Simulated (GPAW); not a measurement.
# BP (P6_3mc): the P K absorption edge, part 4 of 4

Aim: the dependence of the P K near-edge features of BP (P6_3mc) on volume.

GPAW 26.7.0; X-ray absorption from dipole matrix elements to empty bands, plane-wave PAW LDA.

So far. Step 10 (Spectrum with FCH, P atom 1): The scaled spectrum changes by 7 % r.m.s. The highest intensity below 16 eV goes from 3.6 eV (1.66) to 3.4 eV (1.70).

## (12) Spectrum with FCH, P atom 1

Shorter bonds are expected to push antibonding states and scattering resonances up, and longer ones down; the cell is scaled to test that.

Changed against the first core-hole run: volume scale from 1 to 1.06.

xas.py

```python
import numpy as np
from ase import Atoms
from ase.parallel import parprint, paropen
from gpaw import GPAW, PW, FermiDirac, Mixer, MixerDif, setup_paths
from gpaw.test import gen
setup_paths.insert(0, '.')
gen('P', name='fch1s', xcname='LDA', corehole=(1, 0, 1), write_xml=True)
from gpaw.mpi import world
world.barrier()

atoms = Atoms('P6B6',
    cell=[[4.87627126, 2.81531652, 0],
     [4.87627126, -2.81531652, 0],
     [-3.2508475, 0, -5.3938268]],
    scaled_positions=[[0.20846911, 0.54180245, 0.62540734],
     [0.54180245, 0.87513578, 0.62540734],
     [0.87513578, 0.20846911, 0.62540734],
     [0.04180245, 0.70846911, 0.12540734],
     [0.37513578, 0.04180245, 0.12540734],
     [0.70846911, 0.37513578, 0.12540734],
     [0.33319755, 0.66653089, 0.99959266],
     [0.66653089, 0.99986422, 0.99959266],
     [0.99986422, 0.33319755, 0.99959266],
     [0.16653089, 0.83319755, 0.49959266],
     [0.49986422, 0.16653089, 0.49959266],
     [0.83319755, 0.49986422, 0.49959266]],
    pbc=True)
atoms.calc = calc = GPAW(legacy_gpaw=True, mode=PW(430, force_complex_dtype=True), xc='LDA', setups={0: 'fch1s'},
    kpts={'size': (4, 4, 4), 'gamma': True}, occupations=FermiDirac(0.02),
    charge=0, mixer=Mixer(0.1, 5, 50), maxiter=150,
    convergence={'density': 0.0001, 'eigenstates': 1e-6}, txt='scf.txt')
energy = atoms.get_potential_energy() + calc.get_reference_energy()
ef = calc.get_fermi_level()
out = dict(energy=energy, fermi=ef, forces=atoms.get_forces().tolist())
parprint(f'all-electron energy {energy:.4f} eV, Fermi level {ef:.4f} eV')
ev = np.array([[calc.get_eigenvalues(k, s) for k in range(len(calc.get_ibz_k_points()))] for s in range(calc.get_number_of_spins())])
out['homo'], out['lumo'], out['counts'] = ev[ev < ef].max(), ev[ev > ef].min(), sorted(set((ev < ef).sum((0, 2)).tolist()))
out['filled'] = (ev[:, 0] < ef).sum(1).tolist()

from ase.units import Ha
from gpaw.xas import dipole_matrix_elements
nb = int(calc.get_number_of_electrons() / 2) + 91
top, nb = nb, nb + 8 + nb // 12
nscf = calc.fixed_density(kpts={'size': (5, 5, 5), 'gamma': True}, nbands=nb,
    convergence={'bands': top, 'eigenstates': 5e-3}, maxiter=60, txt='nscf.txt')
cell = atoms.cell.array
ops = [cell.T @ U.T @ np.linalg.inv(cell.T) for U in nscf.wfs.kd.symmetry.op_scc]
filled = [24]  # bands filled in the ground state, by spin
E = np.arange(-6, 34, 0.1)
fwhm = np.interp(E, [4, 25], [0.9, 3.5])
Y, X, zero, highest = 0, 0, 1e9, 1e9
for spin in range(nscf.get_number_of_spins()):
    wfs = nscf.wfs
    mine = wfs.bd.get_slice()  # this rank's bands
    A = dipole_matrix_elements(wfs.setups[0])
    eps = np.zeros((wfs.kd.nibzkpts, nb))
    d = np.zeros((3, A.shape[1], wfs.kd.nibzkpts, nb), complex)
    for kpt in wfs.kpt_u:
        if kpt.s == spin and 0 in kpt.P_ani:
            eps[kpt.k, mine] = kpt.eps_n * Ha
            d[:, :, kpt.k, mine] = (kpt.weight * wfs.nspins / 2) ** 0.5 * np.inner(A, kpt.P_ani[0])
    world.sum(eps)
    world.sum(d)
    T = np.einsum('amkn,bmkn->abkn', d, d.conj()).real
    T = sum(np.einsum('ai,ijkn,bj->abkn', R, T, R) for R in ops) / len(ops)
    empty = np.ones_like(eps, bool) & (np.arange(nb) >= filled[spin])
    zero, highest = min(zero, eps[empty].min()), min(highest, eps[:, top - 1].min())
    lines = [(eps, T, empty)] if spin == 0 else lines + [(eps, T, empty)]
for eps, T, empty in lines:
    f = np.einsum('aakn->akn', T).reshape(3, -1)
    x = eps.ravel() - zero
    w = np.interp(x, E, fwhm) / 2.35482
    g = np.exp(-0.5 * ((E[:, None] - x) / w) ** 2) / (w * (2 * np.pi) ** 0.5)
    Y = Y + (f * empty.ravel()) @ g.T
    X = X + (f * ~empty.ravel()) @ g.T
out.update(E=E.round(2).tolist(), xas=Y.tolist(), xes=X.tolist(), zero=zero, valid=highest - zero, nk=len(eps), nb=nb)
for i in range(0, len(E), 10):
    parprint(f'{E[i]:7.2f}', *(f'{v:10.3e}' for v in Y[:, i]))
import json
with paropen('out.json', 'w') as f:
    json.dump(out, f)
```

Started as:

```bash
$ OMP_NUM_THREADS=1 mpirun -n 4 gpaw python xas.py
```

Numbers of over 12 decimals in the logs are rounded to 6 here.

The log of the run:

```text
Input parameters:
  convergence: {density: 0.0001,
                eigenstates: 1e-06}
  kpts: {gamma: True,
         size: (4, 4, 4)}
  maxiter: 150
  mixer: {backend: pulay,
          beta: 0.1,
          method: separate,
          nmaxold: 5,
          weight: 50}
  mode: {ecut: 430.0,
         force_complex_dtype: True,
         name: pw}
  occupations: {fixmagmom: False,
                name: fermi-dirac,
[...]
*p    :     0.374316
*d    :     0.000000
--------------------------------

Diagonalizing with gridspacing h=0.050

state   all-electron     PAW
-------------------------------
3s:      -0.984498    -0.984928
3p:      -0.625684    -0.626173
*d:                   -0.152187
*f:                   -0.017358
-------------------------------
all-electron energy -57557.1717 eV, Fermi level 7.9163 eV
[...]
32.00  1.955e-06  1.957e-06  2.060e-06
  33.00  1.756e-06  1.778e-06  2.017e-06
[key lines of the parts left out:]
Converged after 17 iterations.
Dipole moment: (3.268411, -0.043122, 11.680412) |e|*Ang
Free energy:   -103.412344
Fermi level: 7.91633
```

Elapsed: 83 s, on 4 MPI ranks of Intel Xeon Platinum 8488C (Sapphire Rapids), shared host; peak memory 0.43 GiB; 5.5 min of CPU time.

| E (eV) | first run | this run |
| --- | --- | --- |
| -2.0 | 0.00 | 0.00 |
| -1.0 | 0.00 | 0.00 |
| 0.0 | 0.13 | 0.21 |
| 1.0 | 1.03 | 1.27 |
| 2.0 | 1.61 | 1.72 |
| 3.0 | 1.57 | 1.73 |
| 4.0 | 1.48 | 1.34 |
| 5.0 | 1.07 | 1.01 |
| 6.0 | 0.88 | 1.01 |
| 7.0 | 1.01 | 1.00 |
| 8.0 | 0.92 | 0.89 |
| 9.0 | 0.88 | 0.86 |
| 10.0 | 0.80 | 0.77 |
| 11.0 | 0.76 | 0.84 |
| 12.0 | 0.83 | 0.92 |
| 13.0 | 0.90 | 1.00 |
| 14.0 | 1.06 | 1.17 |
| 15.0 | 1.25 | 1.18 |
| 16.0 | 1.21 | 0.98 |
| 17.0 | 1.01 | 0.72 |
| 18.0 | 0.74 | 0.57 |
| 19.0 | 0.60 | 0.52 |
| 20.0 | 0.55 | 0.50 |
| 21.0 | 0.53 | 0.49 |
| 22.0 | 0.51 | 0.48 |
| 23.0 | 0.49 | 0.48 |
| 24.0 | 0.47 | 0.48 |
| 25.0 | 0.47 | 0.48 |

Against the first run the r.m.s. difference is 12 %. The highest intensity below 16 eV goes from 3.6 eV (1.66) to 3.2 eV (1.75).

The photon energy of the zero moves by +0.13 eV.

## (13) The volumes side by side

| volume | nearest distance (Å) | shift of the zero (eV) | maximum 1 (eV above own zero) | maximum 2 (eV above own zero) | maximum 3 (eV above own zero) | maximum 4 (eV above own zero) |
| --- | --- | --- | --- | --- | --- | --- |
| 0.94 | 1.917 | -0.23 | 2.3 | 4.0 | 7.7 | 16.4 |
| 0.97 | 1.938 | -0.11 | 2.2 | 3.8 | 7.4 | 15.8 |
| 1 | 1.957 | +0.00 | 2.0 | 3.6 | 7.0 | 15.3 |
| 1.03 | 1.977 | +0.10 | 1.9 | 3.4 | 6.7 | 14.9 |
| 1.06 | 1.996 | +0.13 | 1.9 | 3.2 | 6.4 | 14.5 |

The curves, each shifted by its zero's change so that they share one photon-energy axis, counted from the zero at V × 1:

| E (eV) | V × 0.94 | V × 0.97 | V × 1 | V × 1.03 | V × 1.06 |
| --- | --- | --- | --- | --- | --- |
| -2.0 | 0.00 | 0.00 | 0.00 | 0.00 | 0.00 |
| -1.0 | 0.00 | 0.00 | 0.00 | 0.00 | 0.00 |
| 0.0 | 0.14 | 0.13 | 0.13 | 0.13 | 0.13 |
| 1.0 | 0.94 | 0.98 | 1.03 | 1.08 | 1.13 |
| 2.0 | 1.53 | 1.56 | 1.61 | 1.66 | 1.72 |
| 3.0 | 1.45 | 1.50 | 1.57 | 1.64 | 1.71 |
| 4.0 | 1.52 | 1.51 | 1.48 | 1.46 | 1.43 |
| 5.0 | 1.05 | 1.06 | 1.07 | 1.07 | 1.06 |
| 6.0 | 0.85 | 0.86 | 0.88 | 0.92 | 0.98 |
| 7.0 | 0.94 | 0.98 | 1.01 | 1.02 | 1.02 |
| 8.0 | 0.94 | 0.93 | 0.92 | 0.91 | 0.90 |
| 9.0 | 0.86 | 0.87 | 0.88 | 0.88 | 0.87 |
| 10.0 | 0.84 | 0.82 | 0.80 | 0.78 | 0.78 |
| 11.0 | 0.74 | 0.74 | 0.76 | 0.79 | 0.83 |
| 12.0 | 0.75 | 0.79 | 0.83 | 0.87 | 0.91 |
| 13.0 | 0.81 | 0.85 | 0.90 | 0.94 | 0.99 |
| 14.0 | 0.93 | 0.99 | 1.06 | 1.12 | 1.16 |
| 15.0 | 1.16 | 1.22 | 1.25 | 1.23 | 1.19 |
| 16.0 | 1.31 | 1.28 | 1.21 | 1.12 | 1.02 |
| 17.0 | 1.25 | 1.14 | 1.01 | 0.87 | 0.75 |
| 18.0 | 1.03 | 0.87 | 0.74 | 0.64 | 0.58 |
| 19.0 | 0.78 | 0.67 | 0.60 | 0.55 | 0.52 |
| 20.0 | 0.64 | 0.58 | 0.55 | 0.52 | 0.50 |
| 21.0 | 0.59 | 0.55 | 0.53 | 0.51 | 0.49 |
| 22.0 | 0.56 | 0.53 | 0.51 | 0.49 | 0.48 |
| 23.0 | 0.53 | 0.50 | 0.49 | 0.48 | 0.48 |
| 24.0 | 0.49 | 0.48 | 0.47 | 0.47 | 0.48 |
| 25.0 | 0.47 | 0.47 | 0.47 | 0.47 | 0.48 |

## (14) Outcome

```json
{
 "absorber and edge": "P K, atom 1 of the ground-state input (counted from 1)",
 "surroundings": "3 B at 1.96 Å and 1 B at 1.98 Å (tetrahedral, site symmetry 3m)",
 "highest intensity below 16 eV": "3.6 eV above the zero, height 1.66",
 "photon energy of the zero, with the added terms": "2132.5 eV (raw 2148.3 eV; LDA puts this hole about 8 eV below PBE, itself good to a few eV)"
}
```

In words: From V × 0.94 to V × 1.06 the nearest distance grows by 0.078 Å and the zero moves by +0.36 eV. Above their own zero, the maxima move from 2.3 to 1.9 eV, from 4.0 to 3.2 eV, from 7.7 to 6.4 eV and from 16.4 to 14.5 eV. The one highest in energy moves most, in the direction that the rule ΔE·R² ≈ constant for scattering resonances gives. The P K edge of atom 1, with 3 B at 1.96 Å and 1 B at 1.98 Å (tetrahedral, site symmetry 3m), has its highest intensity of the first 16 eV at 3.6 eV above the zero, near 2136 eV in photon energy (LDA puts this hole about 8 eV below PBE, itself good to a few eV), 1.7 times the mean level of the first 20 eV (Gaussian full width 0.9 eV up to 4 eV, rising linearly to 3.5 eV at 25 eV). At the P K edge of atom 1 polarisation matters most near 2.3 eV, where the curves differ by 0.9 on this scale. The holes are only 5.5 Å apart, so the shape is probably not converged with cell size; no larger cell was run here. The mesh is coarse (0.27 Å⁻¹ between points), so small maxima may be mesh ripples. The structure is a computed Materials Project entry and may be a hypothetical form.

[Banner, clock and machine lines of the logs are left out without a mark of their own.]

[Logs are printed without paths, hosts, clocks, repeated set-up lines and the standing remarks that a program may print on its own settings, such as how far it seeks lower states.]

[Hosts, paths, dates, database ids (printed as entryN), source tags and the programs' standing remarks are cut or masked in the printed files.]

[Lists of maxima count a maximum above −3 eV only where it reaches 4 % of the highest in the window and stands out from its surroundings by 2 % of it (1.5 % where it reaches 55 %); shoulders and weaker maxima are passed over, and of the rest the first, up to two pre-edge ones and the few strongest are named.]
